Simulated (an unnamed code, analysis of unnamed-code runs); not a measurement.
# Charge state +1 of Si_Al in Al2O3 (R-3c), part 2 of 2

How does the lattice of Al2O3 (R-3c) respond to Si_Al at charge +1, and which states lie at the filling edge? The model is a cell of 80 host atoms with 1 Al taken out and 1 Si put in.

unnamed code; plane-wave PAW DFT, PBE; relaxation and single points of a defect supercell at fixed charge in a uniform background.

So far: Starting point; Relaxation, PBE.

## 3. Levels and charges at this geometry

Level of this step: plane-wave PAW DFT, PBE; single point of a charged defect supercell on the structure relaxed with PBE; PAW set soft_1 (unnamed code).

This run also reports how far each state near the gap is spread.

File qp1.point/input.yaml:

```yaml
crystal:
  checkpoint: "../qp1.relax_smeared.run"
  host: checkpoint
total_charge: 1
basis:
  ecutwfc: 420
  xc_grid: 2
hamiltonian:
  xc: pbe
  pseudopotentials: { kind: paw, paw: { folder: soft_1 } }
kpoints:
  mp_grid: { grid: [1, 1, 1] }
scf:
  occupations: { method: fermi_dirac, width: 0.01 }
  max_iter: 100
output:
  forces: true
  eigenvalues: true
  charged_corrections:
    epsilon: [3.29, 3.29, 3.26]
    static_epsilon: [9.66, 9.66, 11.75]
    defect_position: [0.426056, 0.426056, 0.426056]
  eigenstates: { localisation: true }
  populations: true
  band_densities: [{ bands: [v1, v1] }, { bands: [c1, c1] }]
  write_density: true
  write_potential: true
  volumetric_format: npy
checkpoint:
  read: "../qp1.relax_smeared.run"
  write: "../qp1.point.run"
  compress: false
  write_wavefunctions: false
  write_every: 100000
```

On the command line:

```
dft run input.yaml --threads 4 --pin off --max-ram 11304MiB --backend cpu --events-out ev --progress --plain --runs-dir out
```

Numbers of over 12 decimals in the logs are rounded to 6 here.

Log:

```text
[...]
Warning: the atoms were moved onto the symmetric positions of the space group found under crystal.symmetry.tolerance 1.0e-5 (fractional; [...]
Warning: checkpoint.read: the run can stay near the saved state's solution: 56 site(s) moved relative to the saved geometry (max |Δs| = 6.345e-6 fractional); [...]
crystal.checkpoint: the structure is that of <dir>, a `relax` run, at its step 6: its result, under pbe at a charge of 1 e; 80 atoms read, 0 with a starting moment; crystal.structure_sha256 for this input is
[...]
Crystal: 80 atoms, lattice volume = 700.532 Å³
Basis set: ecut = 420 eV, 13721 PW (Γ), exchange–correlation on 144×144×144 points (8 copies of the dense FFT grid, shifted against one another)
Bands: 272, of which v1, the nominal top of the filled ones, is band 192 counted from 1 (191 counted from 0)
Symmetry: 3 space group operations
[...]
k-points: 1
[...]
SCF iter   1: F=—  HF=-44663.606313 eV  |F-HF|=—  |Δ(HF+E_count)|=         —  Δρ=1.52e-6  dr2=1.71e-8  ethr=1.13e-7  ⟨swp⟩=9.0  Hψ=2569  notcnv=0  defer=14
eigensolver tolerance schedule: the retry pair's looser diagonalisation over-reported the residual by 25364.66 of it (diagonalisation noise at 12.38 of the residual, at the tolerance the schedule requests for it); [...]
[...]
SCF iter   2: F=—  HF=-44663.606844 eV  |F-HF|=—  |Δ(HF+E_count)|=   5.32e-4  Δρ=1.28e-6  dr2=1.02e-8  ethr=4.46e-12  ⟨swp⟩=18.0  Hψ=2110  notcnv=0
SCF iter   3: F=-44663.606844 eV  HF=-44663.606844 eV  |F-HF|=2.69e-10  |Δ(HF+E_count)|=  7.42e-10  Δρ=5.67e-7  dr2=2.81e-9  ethr=2.64e-12  ⟨swp⟩=5.0  Hψ=1391  notcnv=0
SCF 1 converged in 3 iterations: F = -44663.606844 eV  dr2 = 2.81e-9
[...]
SCF converged after 3 iterations
Free energy (F): -44663.606844 eV
[...]
Internal energy: -44663.606844 eV  (E = F + TS)
E sigma→0 (E₀):  -44663.606844 eV
Fermi energy:    10.233748 eV
[...]
--- Forces (eV/Å), atoms counted from 1 ---
  atom   1  Al    -0.00000000    -0.00000000     0.00124368
  atom   2  Si     0.00000000    -0.00000000     0.00081312
  [... 15 atoms left out ...]
  atom  18  O     -0.00103139     0.00137634    -0.00270974
  [... 1 atom left out ...]
  atom  20  O      0.00007801     0.00014634     0.00283939
  [... 4 atoms left out ...]
  atom  25  O      0.00170764     0.00020503    -0.00270974
  atom  26  O      0.00008773    -0.00014072     0.00283939
  [... 6 atoms left out ...]
  atom  33  Al     0.00103312     0.00085906    -0.00069547
  [... 13 atoms left out ...]
  atom  47  O     -0.00067626    -0.00158138    -0.00270974
  [... 1 atom left out ...]
  atom  49  O     -0.00016573    -0.00000561     0.00283939
  [... 13 atoms left out ...]
  atom  63  Al     0.00022741    -0.00132423    -0.00069547
  [... 17 atoms left out ...]
  max |Σ_I F_I| component: 4.06e-6 eV/Å
[...]
F Makov-Payne    = n/a  (the rows are of the electrons' constant alone; dft place-levels tells what screens the charge)
[...]
--- Band table (eV) ---
[...]
--- Löwdin populations: 80 sites ---
  site symbol       q [e]
     0     Al      1.7106
     1     Si      2.4270
  [... 15 atoms left out ...]
    17      O      6.7420
  [... 1 atom left out ...]
    19      O      6.7276
  [... 4 atoms left out ...]
    24      O      6.7420
    25      O      6.7276
  [... 6 atoms left out ...]
    32     Al      1.7193
  [... 13 atoms left out ...]
    46      O      6.7420
  [... 1 atom left out ...]
    48      O      6.7276
  [... 13 atoms left out ...]
    62     Al      1.7193
  [... 17 atoms left out ...]
  spilling = 0.007626 (of n_electrons = 384.000000)
--- Band densities, each state counted as filled ---
  window                                       electrons  max residual (eV)  cut levels
  bands: [v1, v1]                               2.000000             3.2e-9           0
  bands: [c1, c1]                               2.000000             7.2e-5           0
```

It took 7.3 s on 4 threads of Arm Neoverse V2, shared host; peak memory 0.92 GiB.

The column dr2 measures how far the density is from self-consistency, as an energy; F and HF (Harris–Foulkes) agree once it is small.

From eigenstates.tsv, first k-point; energies on the run's zero. The participation number counts the atoms that a state is spread over, of 80; bands count from 0.

| spin | band | energy (eV) | occupation | participation | largest share on | share |
| --- | --- | --- | --- | --- | --- | --- |
| both | 186 | 7.152 | 2.00 | 34.0 | O19 | 0.05 |
| both | 187 | 7.153 | 2.00 | 24.9 | O45 | 0.11 |
| both | 188 | 7.153 | 2.00 | 24.9 | O17 | 0.09 |
| both | 189 | 7.326 | 2.00 | 48.6 | O40 | 0.03 |
| both | 190 | 7.326 | 2.00 | 48.6 | O69 | 0.03 |
| both | 191 | 7.366 | 2.00 | 48.8 | O19 | 0.03 |
| both | 192 | 13.101 | 0.00 | 76.4 | Si2 | 0.03 |
| both | 193 | 15.312 | 0.00 | 13.6 | Si2 | 0.23 |
| both | 194 | 15.654 | 0.00 | 71.1 | Si2 | 0.03 |
| both | 195 | 15.817 | 0.00 | 62.3 | Si2 | 0.06 |
| both | 196 | 16.240 | 0.00 | 72.9 | Al72 | 0.02 |

Under PBE at the zone centre alone, the highest filled state is spread over 49 of 80 atoms, and the lowest empty one, 5.73 eV above it, is spread over 76 of 80 atoms.

Löwdin populations of the atoms near the centre, and their excess over far atoms of the same element, which can also hold differences between inequivalent host sites (the log counts sites from 0):

| atom | distance from the centre (Å) | electrons | excess |
| --- | --- | --- | --- |
| Si2 | 0.06 | 2.427 | - |
| O26 | 1.75 | 6.728 | -0.058 |
| O20 | 1.75 | 6.728 | -0.058 |
| O49 | 1.76 | 6.728 | -0.058 |
| O25 | 1.93 | 6.742 | -0.043 |
| O47 | 1.93 | 6.742 | -0.043 |
| O18 | 1.94 | 6.742 | -0.043 |
| Al1 | 2.74 | 1.711 | -0.008 |

Smooth density of the highest filled band in the ac plane at fractional y = 0.426, through the centre, with atoms of Si and O and Al within 0.45 Å of it.

Values in units of 1e-2 Å⁻³, 13 rows by 16 columns, each cell a mean:
```
0.0 0.1 0.0 0.2 0.1 0.1 0.0 0.0 0.0 0.0 0.0 0.1 0.1 0.1 0.0 0.0
0.0 0.0 0.0 0.3 0.4 0.1 0.1 0.0 0.0 0.0 0.0 0.3 0.3 0.1 0.1 0.1
0.4 0.0 0.0 0.0 0.1 0.1 0.0 0.2 0.3 0.0 0.0 0.0 0.1 0.1 0.1 0.3
1.4 0.5 0.0 0.0 0.1 0.1 0.1 0.3 1.6 0.5 0.1 0.2 0.1 0.1 0.1 0.5
0.5 0.2 0.0 0.2 0.8 0.6 0.1 0.2 0.2 0.2 0.1 0.9 3.3 0.7 0.1 0.3
0.0 0.0 0.0 0.0 0.5 0.3 0.1 0.0 0.0 0.0 0.0 0.1 0.8 0.5 0.1 0.0
0.0 0.0 0.0 0.0 0.0 0.0 0.0 0.0 0.0 0.0 0.0 0.0 0.0 0.0 0.0 0.0
0.0 0.0 0.0 0.1 0.1 0.1 0.0 0.0 0.0 0.0 0.0 0.3 0.2 0.1 0.1 0.0
0.1 0.0 0.0 0.0 0.1 0.1 0.0 0.1 0.0 0.0 0.0 0.1 0.3 0.1 0.1 0.3
1.9 0.2 0.0 0.0 0.0 0.0 0.0 0.3 0.8 0.1 0.0 0.0 0.1 0.1 0.1 0.5
1.2 0.7 0.0 0.2 0.4 0.2 0.0 0.0 0.6 0.3 0.0 0.3 0.6 0.4 0.1 0.5
0.2 0.1 0.0 0.1 1.5 0.6 0.0 0.0 0.0 0.0 0.0 0.2 1.8 0.6 0.1 0.1
0.0 0.0 0.0 0.0 0.0 0.1 0.0 0.0 0.0 0.0 0.0 0.0 0.1 0.2 0.0 0.0
```
Columns run along a (10.4 Å), rows up along c (10.4 Å). Atoms in or near the plane, at fractional coordinates: Si at (0.42, 0.42), O at (0.03, 0.22), O at (0.28, 0.12), Al at (0.43, 0.93), O at (0.03, 0.72), O at (0.29, 0.61), Al at (0.93, 0.43), O at (0.53, 0.23), O at (0.78, 0.12), Al at (0.93, 0.93), O at (0.53, 0.72), O at (0.78, 0.63).

Smooth density of the lowest empty band in the ac plane at fractional y = 0.426, through the centre, with atoms of Si and O and Al within 0.45 Å of it.

Ten steps, logarithmic in the rise over the least value, from '0' (0.01 × 1e-2 Å⁻³) to '9' (2.56 × 1e-2 Å⁻³), each cell a mean:
```
54443212455555654444213455556
65444200145544554443200255445
65545432025554555444421145545
66656665334555565545554334555
45666777654433455555555554323
32456667766413423444444554214
86245433455524763343112244326
77424315653431575133147633324
23224426997233133134337862332
33344534898324332345534662244
55555544455345444455544322355
55554334677787644444444544556
55444201588889753343213455456
55444312268888874333200255445
55445542137998886334421145545
55555664325788887544554334555
45555566544445676544555554323
32444445555326753444444554214
76234202245426985233012245326
77324226752432575133157623424
23224426884244322245337861332
32345543575145555566533662244
54455555332245555666554322455
54444445554456555555445554566
```
Columns run along a (10.4 Å), rows up along c (10.4 Å). Atoms in or near the plane, at fractional coordinates: Si at (0.42, 0.42), O at (0.03, 0.22), O at (0.28, 0.12), Al at (0.43, 0.93), O at (0.03, 0.72), O at (0.29, 0.61), Al at (0.93, 0.43), O at (0.53, 0.23), O at (0.78, 0.12), Al at (0.93, 0.93), O at (0.53, 0.72), O at (0.78, 0.63).

Valence density in the ac plane at fractional y = 0.426, through the centre, with atoms of Si and O and Al within 0.45 Å of it. It is the smooth field of the valence electrons, not physical close to the nuclei.

Values in e/Å³, 13 rows by 16 columns, each cell a mean:
```
0.2 0.1 0.1 0.4 0.4 0.2 0.1 0.1 0.2 0.1 0.1 0.4 0.4 0.2 0.1 0.1
0.2 0.2 0.1 0.3 0.7 0.4 0.2 0.1 0.2 0.2 0.1 0.3 0.6 0.4 0.2 0.1
0.4 0.1 0.1 0.1 0.2 0.2 0.3 0.6 0.4 0.1 0.1 0.2 0.2 0.2 0.3 0.6
2.7 0.6 0.1 0.4 0.8 0.3 0.3 1.6 2.6 0.6 0.1 0.6 1.1 0.4 0.3 1.7
1.5 0.9 0.2 0.5 3.3 2.6 0.3 0.3 1.4 0.9 0.2 0.6 3.2 2.2 0.3 0.3
0.1 0.2 0.1 0.1 0.8 2.0 0.7 0.1 0.1 0.2 0.1 0.1 0.6 1.2 0.5 0.1
0.1 0.1 0.1 0.3 0.3 0.4 0.4 0.2 0.1 0.1 0.1 0.3 0.2 0.2 0.2 0.1
0.2 0.2 0.1 0.4 0.8 0.5 0.2 0.2 0.3 0.2 0.1 0.4 0.7 0.3 0.1 0.1
0.2 0.1 0.1 0.2 0.4 0.4 0.3 0.4 0.3 0.2 0.1 0.2 0.4 0.3 0.2 0.3
1.2 0.2 0.1 0.3 0.4 0.2 0.4 1.6 1.4 0.2 0.1 0.3 0.4 0.2 0.4 1.4
2.9 1.0 0.2 0.7 2.6 1.1 0.2 1.0 2.8 0.9 0.2 0.7 2.5 1.1 0.2 1.1
0.4 0.5 0.2 0.3 1.9 2.4 0.4 0.1 0.3 0.4 0.2 0.3 1.8 2.2 0.4 0.1
0.1 0.1 0.1 0.1 0.2 0.5 0.3 0.1 0.1 0.1 0.1 0.1 0.2 0.4 0.3 0.1
```
Columns run along a (10.4 Å), rows up along c (10.4 Å). Atoms in or near the plane, at fractional coordinates: Si at (0.42, 0.42), O at (0.03, 0.22), O at (0.28, 0.12), Al at (0.43, 0.93), O at (0.03, 0.72), O at (0.29, 0.61), Al at (0.93, 0.43), O at (0.53, 0.23), O at (0.78, 0.12), Al at (0.93, 0.93), O at (0.53, 0.72), O at (0.78, 0.63).

From the caveats of place-levels on the PBE run of this state at the zone centre alone, each cut to its opening words:

- charge +1: it parts from the run at its places by a charge that spreads by about 3.2 Å along one vector (1.4 Å or more is wide), by its potential at epsilon [3.29, 3.29, [...]
- charge +1: its only k-point is the zone centre, where a defect's energies can be off by tenths of an eV or more

## 4. Results

```
charge                                                                 : +1
total moment                                                           : none, the run has no spin polarisation
energy gained in the first finished relaxation of this state as set up : 3.13 eV, from the randomly displaced start
largest displacement from the ideal sites                              : 0.12 Å
neighbours of Si2                                                      : O 1.78, O 1.78, O 1.78, O 1.89, O 1.89, O 1.89 Å
move of Si2 off its site                                               : 0.06 Å
highest filled state at the first k-point                              : spread over 49 of 80 atoms
lowest empty state at the first k-point                                : 5.73 eV above it, spread over 76 of 80 atoms
```

What this shows: At charge +1 the cell relaxes by 3.13 eV from its start (a figure that depends in part on that start) in its first finished relaxation; after the last one (PBE) atoms stand up to 0.12 Å from the ideal sites; at the first k-point the highest filled state is spread over 49 of 80 atoms and the lowest empty one lies 5.73 eV above it. place-levels (PBE) holds charge +1 at 0 μB, and puts (+1/0) at 5.48 eV above the valence top, with a gap of 5.85 eV. The energy fell by 3.133 eV from the randomly displaced start; against the sites as typed, O49 ends farthest off, by 0.12 Å, once the mean shift is taken out. Against a neutral run at the same places, place-levels reads the difference in charge as wide (3.21 Å where it is widest against the cell, wide from 1.37 Å); the carrier so read can be that of either run. Limits: sampling at the zone centre alone can move energies of charged and open-shell states by tenths of an eV or more in cells of this size; PBE makes the gap too small and tends to spread out bound carriers.

[Logs are printed without paths, hosts, clocks, repeated set-up lines and the standing remarks that a program may print on its own settings, such as how far it seeks lower states.]

[Hosts, paths, dates, database ids (printed as entryN), source tags and the programs' standing remarks are cut or masked in the printed files.]

[A defect's name tells the site on which it was built; relaxed atoms can leave that site.]

[For some hosts the program warned that the k-mesh of the response run may be too coarse for force constants and the static dielectric constant; such warnings are not shown here.]
